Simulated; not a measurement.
# H_F (+1) in a 54-atom cell of KF (Fm-3m), part 3 of 3

Aim: the structure, spin and electronic states of H_F in KF (Fm-3m) with charge +1. The model is a cell of 54 host atoms with 1 F taken out and 1 H put in.

Plane-wave PAW DFT, PBEsol and HSE06; relaxation and single points of a defect supercell at fixed charge in a uniform background.

So far. Step 3 (Geometry, HSE06): The largest force component ends at 0.0297 eV/Å, within the tolerance of 0.03 eV/Å. Step 4 (Single point): Under HSE06 at one point at (¼, ¼, ¼), the highest filled state is spin down, spread over 14 of 54 atoms, and the lowest empty one, 4.61 eV above it, is spin down, spread over 2 of 54 atoms.

## (4) Single point (continued)

Level of this step: plane-wave PAW DFT, HSE06; single point of a supercell at fixed charge in a uniform background; PAW set soft_1.

Electrostatic potential energy in the ac plane at fractional y = 0.500, through the centre, with atoms of F and H within 0.45 Å of it. With pseudopotentials it is smooth inside the atoms' cores, unlike the true potential.

Ten even steps from '_' (-34 eV) to '@' (9 eV), each cell a mean:
```
@@@@@@@@@@@@@@@@@@@@@@@@@@@@@@@@@@@@@@@@@@@@@@@@@@@@@@@@@@@@@@@@
@@@@@@@@@@@@@@@@@@@@@@@@@@@@@@@@@@@@@@@@@@@@@@@@@@@@@@@@@@@@@@@@
@@@@@@%%++++%%@@@@@@@@@@@@@@**==##@@@@@@@@@@@@@@%%==--##@@@@@@@@
@@@@@@##..__..**@@@@@@@@@@@@--____--@@@@@@@@@@@@%%::____++@@@@@@
@@@@@@@@++____--@@@@@@@@@@@@%%::____##@@@@@@@@@@@@##::__::%%@@@@
@@@@@@@@@@%%++**@@@@@@@@@@@@@@@@**++%%@@@@@@@@@@@@@@@@####@@@@@@
@@@@@@@@@@@@@@@@@@@@@@@@@@@@@@@@@@@@@@@@@@@@@@@@@@@@@@@@@@@@@@@@
@@@@@@@@@@@@@@@@@@@@@@@@@@@@@@@@@@@@@@@@@@@@@@@@@@@@@@@@@@@@@@@@
@@@@@@@@@@@@@@@@@@@@@@@@@@@@@@@@@@@@@@@@@@@@@@@@@@@@@@@@@@@@@@@@
@@@@@@@@@@@@@@@@@@@@@@@@@@@@%%%%@@@@@@@@@@@@@@@@@@@@@@@@@@@@@@@@
@@@@@@%%--==##@@@@@@@@@@@@%%%%####%%@@@@@@@@@@@@##--==##@@@@@@@@
@@@@@@%%..____**@@@@@@@@@@%%##::..**%%@@@@@@@@@@##..____**@@@@@@
@@@@@@@@**..__--@@@@@@@@@@@@%%**--++%%@@@@@@@@@@@@**..__--@@@@@@
@@@@@@@@@@%%####@@@@@@@@@@@@@@%%%%%%%%@@@@@@@@@@@@@@%%####@@@@@@
@@@@@@@@@@@@@@@@@@@@@@@@@@@@@@@@@@@@@@@@@@@@@@@@@@@@@@@@@@@@@@@@
@@@@@@@@@@@@@@@@@@@@@@@@@@@@@@@@@@@@@@@@@@@@@@@@@@@@@@@@@@@@@@@@
@@@@@@@@@@@@@@@@@@@@@@@@@@@@@@@@@@@@@@@@@@@@@@@@@@@@@@@@@@@@@@@@
@@@@@@@@@@@@@@@@@@@@@@@@@@@@@@@@@@@@@@@@@@@@@@@@@@@@@@@@@@@@@@@@
@@@@@@##--==%%@@@@@@@@@@@@@@==::==%%@@@@@@@@@@@@##::::**@@@@@@@@
@@@@@@##____..##@@@@@@@@@@@@==____::%%@@@@@@@@@@##..____**@@@@@@
@@@@@@@@++..__==@@@@@@@@@@@@@@==....**@@@@@@@@@@@@##::__--@@@@@@
@@@@@@@@@@%%##%%@@@@@@@@@@@@@@@@%%%%@@@@@@@@@@@@@@@@@@%%%%@@@@@@
@@@@@@@@@@@@@@@@@@@@@@@@@@@@@@@@@@@@@@@@@@@@@@@@@@@@@@@@@@@@@@@@
@@@@@@@@@@@@@@@@@@@@@@@@@@@@@@@@@@@@@@@@@@@@@@@@@@@@@@@@@@@@@@@@
```
Columns run along a (11.3 Å; values clipped at the 3rd and 97th percentile), rows up along c (11.3 Å). Atoms in or near the plane, at fractional coordinates: F at (0.17, 0.17), F at (0.17, 0.50), F at (0.17, 0.83), F at (0.50, 0.17), H at (0.50, 0.50), F at (0.50, 0.83), F at (0.83, 0.17), F at (0.83, 0.50), F at (0.83, 0.83).

Valence density in the ac plane at fractional y = 0.500, through the centre, with atoms of F and H within 0.45 Å of it. It is the smooth field of the valence electrons, not physical close to the nuclei.

Values in units of 1e0 e/Å³, 13 rows by 16 columns, each cell a mean:
```
0.0 0.1 0.1 0.0 0.0 0.0 0.1 0.1 0.1 0.0 0.0 0.1 0.2 0.1 0.0 0.0
0.0 0.6 3.9 1.5 0.1 0.0 0.3 3.2 2.4 0.1 0.0 0.1 1.9 4.6 0.5 0.0
0.0 0.2 4.3 4.8 0.4 0.0 0.1 2.7 6.2 0.7 0.0 0.0 0.8 5.8 1.9 0.1
0.0 0.0 0.1 0.3 0.2 0.0 0.0 0.1 0.3 0.2 0.0 0.0 0.0 0.2 0.2 0.1
0.0 0.1 0.1 0.0 0.0 0.0 0.0 0.0 0.0 0.0 0.0 0.0 0.1 0.0 0.0 0.0
0.0 0.5 2.0 0.6 0.0 0.0 0.1 0.2 0.1 0.0 0.0 0.1 1.4 1.5 0.1 0.0
0.0 0.4 6.0 5.1 0.3 0.0 0.0 0.4 0.6 0.1 0.0 0.1 2.2 8.1 1.3 0.1
0.0 0.0 0.3 0.9 0.2 0.0 0.0 0.0 0.1 0.1 0.0 0.0 0.1 0.8 0.5 0.1
0.0 0.0 0.0 0.0 0.0 0.0 0.0 0.0 0.0 0.0 0.0 0.0 0.0 0.0 0.0 0.0
0.1 0.3 0.5 0.1 0.0 0.0 0.2 0.8 0.3 0.0 0.0 0.1 0.7 0.5 0.1 0.0
0.0 0.8 7.1 3.1 0.1 0.0 0.2 4.7 6.4 0.4 0.0 0.1 2.8 7.8 1.0 0.0
0.0 0.1 1.6 2.2 0.3 0.0 0.0 0.5 2.2 0.5 0.1 0.0 0.3 2.0 0.9 0.1
0.0 0.0 0.0 0.1 0.1 0.0 0.0 0.0 0.1 0.1 0.0 0.0 0.0 0.0 0.1 0.0
```
Columns run along a (11.3 Å), rows up along c (11.3 Å). Atoms in or near the plane, at fractional coordinates: F at (0.17, 0.17), F at (0.17, 0.50), F at (0.17, 0.83), F at (0.50, 0.17), H at (0.50, 0.50), F at (0.50, 0.83), F at (0.83, 0.17), F at (0.83, 0.50), F at (0.83, 0.83).

From the caveats of place-levels on the HSE06 run of this state at one point at (¼, ¼, ¼), each cut to its opening words:

- charge +1 (1 μB): how wide its charge is, is not read beside other atoms or cores, and a band state would take no correction
- charge +1 (1 μB): its alignment with the host at atomic sites is doubtful: the cell is too small to show whether the defect's potential has decayed: take a larger one
- charge +1 (1 μB): flagged: stability check not made

## (5) What came out

```yaml
charge: +1
total_moment: 1.00 μB, locked in the input
energy_gained_in_the_first_finished_relaxation_of_this_state_as_set_up: 0.86 eV, from the randomly displaced start
largest_displacement_from_the_ideal_sites_pbesol: 0.20 Å
neighbours_of_h28_pbesol: K 2.85, K 2.85, K 2.86, K 2.86, K 2.86, K 2.87 Å
correction_by_place_levels_image_charge_and_alignment_hse06: 0.30 eV
move_of_h28_off_its_site: 0.01 Å
highest_filled_state_at_the_first_k_point: spin down, spread over 14 of 54 atoms
lowest_empty_state_at_the_first_k_point: 4.61 eV above it, spin down, spread over 2 of 54 atoms
largest_moment_in_an_atom_s_sphere: 0.86 μB on H28, 0.0 Å from the centre
largest_contact_hyperfine_coupling: 1477 MHz (1H, H28)
```

In words: At charge +1 the cell relaxes by 0.86 eV from its start (a figure that depends in part on that start) in its first finished relaxation; after the last one (PBEsol) atoms stand up to 0.20 Å from the ideal sites; at the first k-point the highest filled state is spread over 14 of 54 atoms and the lowest empty one lies 4.61 eV above it. place-levels (HSE06) holds charge +1 at 1 μB, and puts (+1/0) at 2.71 eV above the valence top, with a gap of 8.29 eV. The energy fell by 0.865 eV from the randomly displaced start; against the sites as typed, K29 ends farthest off, by 0.20 Å, once the mean shift is taken out. The forces under HSE06 were under the tolerance (0.03 eV/Å) from the start, so no atom moved. What this leaves open: one k-point off the zone centre stands for the whole zone.

Measured cost of this study's runs, whether or not they are used above, on shared hosts:

| run | level | formula | atoms | charge | k-mesh | cutoff | hardware | runs | wall time |
| --- | --- | --- | --- | --- | --- | --- | --- | --- | --- |
| relaxation of atoms | PBEsol, spin-polarised | K27HF26 | 54 | -1 to +1 | 1×1×1 | 420 eV | 4 threads of Arm Neoverse V1 | 2 | 1.7 to 1.9 min each |
| relaxation of atoms | PBEsol | K27HF26 | 54 | 0 | 1×1×1 | 420 eV | 4 threads of Arm Neoverse V1 | 1 | 47 s |
| write-host-input (post-processing) | – | KF | 2 | 0 | – | – | 4 threads of Arm Neoverse V1 | 3 | 0.39 to 1.7 s each |
| relaxation of atoms, from a saved state | HSE06, spin-polarised | K27HF26 | 54 | -1 to +1 | 1×1×1 | 420 eV | 4 threads of Arm Neoverse V1 | 2 | 3.6 to 3.7 min each |
| relaxation of atoms, from a saved state | HSE06 | K27HF26 | 54 | 0 | 1×1×1 | 420 eV | 4 threads of Arm Neoverse V1 | 1 | 4.4 min |
| SCF and fields at the nuclei, from a saved state | HSE06, spin-polarised | K27HF26 | 54 | -1 to +1 | 1×1×1 | 420 eV | 4 threads of Arm Neoverse V1 | 2 | 11 min each |
| SCF, from a saved state | HSE06 | K27HF26 | 54 | 0 | 1×1×1 | 420 eV | 4 threads of Arm Neoverse V1 | 1 | 4.3 min |
| SCF | HSE06 | KF; K | 1 to 54 | 0 | 1×1×1 to 8×8×8 | 420 eV | 4 threads of Arm Neoverse V1 | 3 | 7.7 s to 3.9 min each |
| place-levels (post-processing) | HSE06 | K27HF26 | 54 | 0 | – | – | 4 threads of Arm Neoverse V1 | 1 | 0.24 s |
| SCF | PBEsol+D3(BJ) | K27HF26 | 54 | 0 | 1×1×1 | 420 eV | 4 threads of Arm Neoverse V1 | 1 | 21 s |
| cell relaxation | PBEsol | KF | 2 | 0 | 9×9×9 | 420 eV | 4 threads of Intel Xeon Platinum 8259CL at 2.50GHz (Skylake/Cascade Lake) | 1 | 5.4 s |
| DFPT phonons | PBEsol | KF | 2 | 0 | 8×8×8 | 420 eV | 4 threads of Intel Xeon Platinum 8259CL at 2.50GHz (Skylake/Cascade Lake) | 1 | 7.3 s |
| relaxation of atoms | HSE06 | F; H | 2 | 0 | 1×1×1 | 420 eV | 4 threads of Arm Neoverse V1 | 2 | 9.5 to 18 s each |

Each time is that of one step. Some steps read the files of earlier runs, which need not all be listed here.

[Logs are printed without paths, hosts, clocks, repeated set-up lines and the standing remarks that a program may print on its own settings, such as how far it seeks lower states.]

[Hosts, paths, dates, database ids (printed as entryN), source tags and the programs' standing remarks are cut or masked in the printed files.]

[A defect's name tells the site on which it was built; relaxed atoms can leave that site.]

[For some hosts the program warned that the k-mesh of the response run may be too coarse for force constants and the static dielectric constant; such warnings are not shown here.]
